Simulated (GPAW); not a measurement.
Consider MgCr2O4 (Fd-3m).

```xyz
14
Lattice="0.0000 4.1644 4.1644 4.1644 0.0000 4.1644 4.1644 4.1644 0.0000" Properties=species:S:1:pos:R:3 pbc="T T T"
Cr    3.1233    1.0411    3.1233
Cr    3.1233    3.1233    1.0411
Cr    1.0411    3.1233    3.1233
Cr    1.0411    1.0411    1.0411
Mg    6.2466    6.2466    6.2466
Mg    4.1644    4.1644    4.1644
O     5.1115    5.1115    7.3817
O     5.2995    3.0293    5.2995
O     7.3817    7.3817    7.3817
O     3.0293    5.2995    5.2995
O     5.1115    7.3817    5.1115
O     5.2995    5.2995    3.0293
O     7.3817    5.1115    5.1115
O     3.0293    3.0293    3.0293
```

Absorber: atom 1, with 6 O at 1.99 Å (octahedral, site symmetry -3m). Method: GPAW, LDA + U (Cr 3 eV), full core hole (charged cell), 14-atom cell with 5.9 Å between holes, 3×3×3 k points, dipole transitions, Gaussian full width 0.9 eV up to 4 eV, rising linearly to 3.5 eV at 25 eV.

Q: What does the Cr L₃ edge look like?

Main maxima up to 30 eV above the zero (height): 1.2 eV (9.83). At an L edge the dipole rule selects empty d (and weakly s) states on the absorber, and the strong line at the onset measures the empty part of its d band. 2p–3d multiplets, which reshape such L edges, aren't in a one-electron spectrum. The total-energy difference plus the lowest empty eigenvalue puts the zero at 576.57 eV. One term is added: −3.23 eV, a third of the tabulated L₂–L₃ splitting, since the scalar-relativistic hole is their mean. The photon energy is then 573.34 eV. The tabulated edge of the element is 574.1 eV. The functional and the charged cell's background leave an error of a few eV in such absolute values.

The Cr L₃ spectrum (energy from the lowest empty level; intensity scaled to a mean of 1 over the first 20 eV):

```
E (eV)  intensity
  -2.0       0.00
  -1.0       0.03
   0.0       2.48
   1.0       9.44
   2.0       5.61
   3.0       0.68
   4.0       0.21
   5.0       0.06
   6.0       0.04
   7.0       0.09
   8.0       0.06
   9.0       0.04
  10.0       0.08
  11.0       0.13
  12.0       0.27
  13.0       0.37
  14.0       0.32
  15.0       0.29
  16.0       0.27
  17.0       0.22
  18.0       0.19
  19.0       0.21
  20.0       0.27
  21.0       0.34
  22.0       0.39
  23.0       0.41
  24.0       0.39
  25.0       0.35
  26.0       0.31
  27.0       0.28
  28.0       0.26
  29.0       0.24
  30.0       0.23
  31.0       0.27
  32.0       0.36
```

The hole lies in one spin channel, while the script sums the empty states of both and takes the lower zero; where the two channels are split, this blurs and shifts the curve. One-electron theory leaves out the 2p–3d multiplets that shape measured L edges of 3d elements, and the L₂ edge isn't added. The spins start antiferromagnetically in a simple order, which needn't be the measured one; gap and edge can depend on it. The holes are only 5.9 Å apart, so the shape is probably not converged with cell size; no larger cell was run here. The mesh is coarse (0.44 Å⁻¹ between points), so small maxima may be mesh ripples. The structure is a published determination, not relaxed.

Measured cost of the runs behind these results (GPAW, LDA+U, spin-polarised, MgCr2O4, 14 atoms, k-mesh 3×3×3, cutoff 500 eV), all on 4 MPI ranks of Arm Neoverse V2, shared host:

| run | spectrum's k-mesh | empty bands | core hole | wall time |
| --- | --- | --- | --- | --- |
| SCF | – | – | – | 74 s |
| core-level spectrum | 3×3×3 | 109 | FCH | 2.8 min |

[Banner, clock and machine lines of the logs are left out without a mark of their own.]

[Logs are printed without paths, hosts, clocks, repeated set-up lines and the standing remarks that a program may print on its own settings, such as how far it seeks lower states.]

[Hosts, paths, dates, database ids (printed as entryN), source tags and the programs' standing remarks are cut or masked in the printed files.]

[Lists of maxima count a maximum above −3 eV only where it reaches 4 % of the highest in the window and stands out from its surroundings by 2 % of it (1.5 % where it reaches 55 %); shoulders and weaker maxima are passed over, and of the rest the first, up to two pre-edge ones and the few strongest are named.]
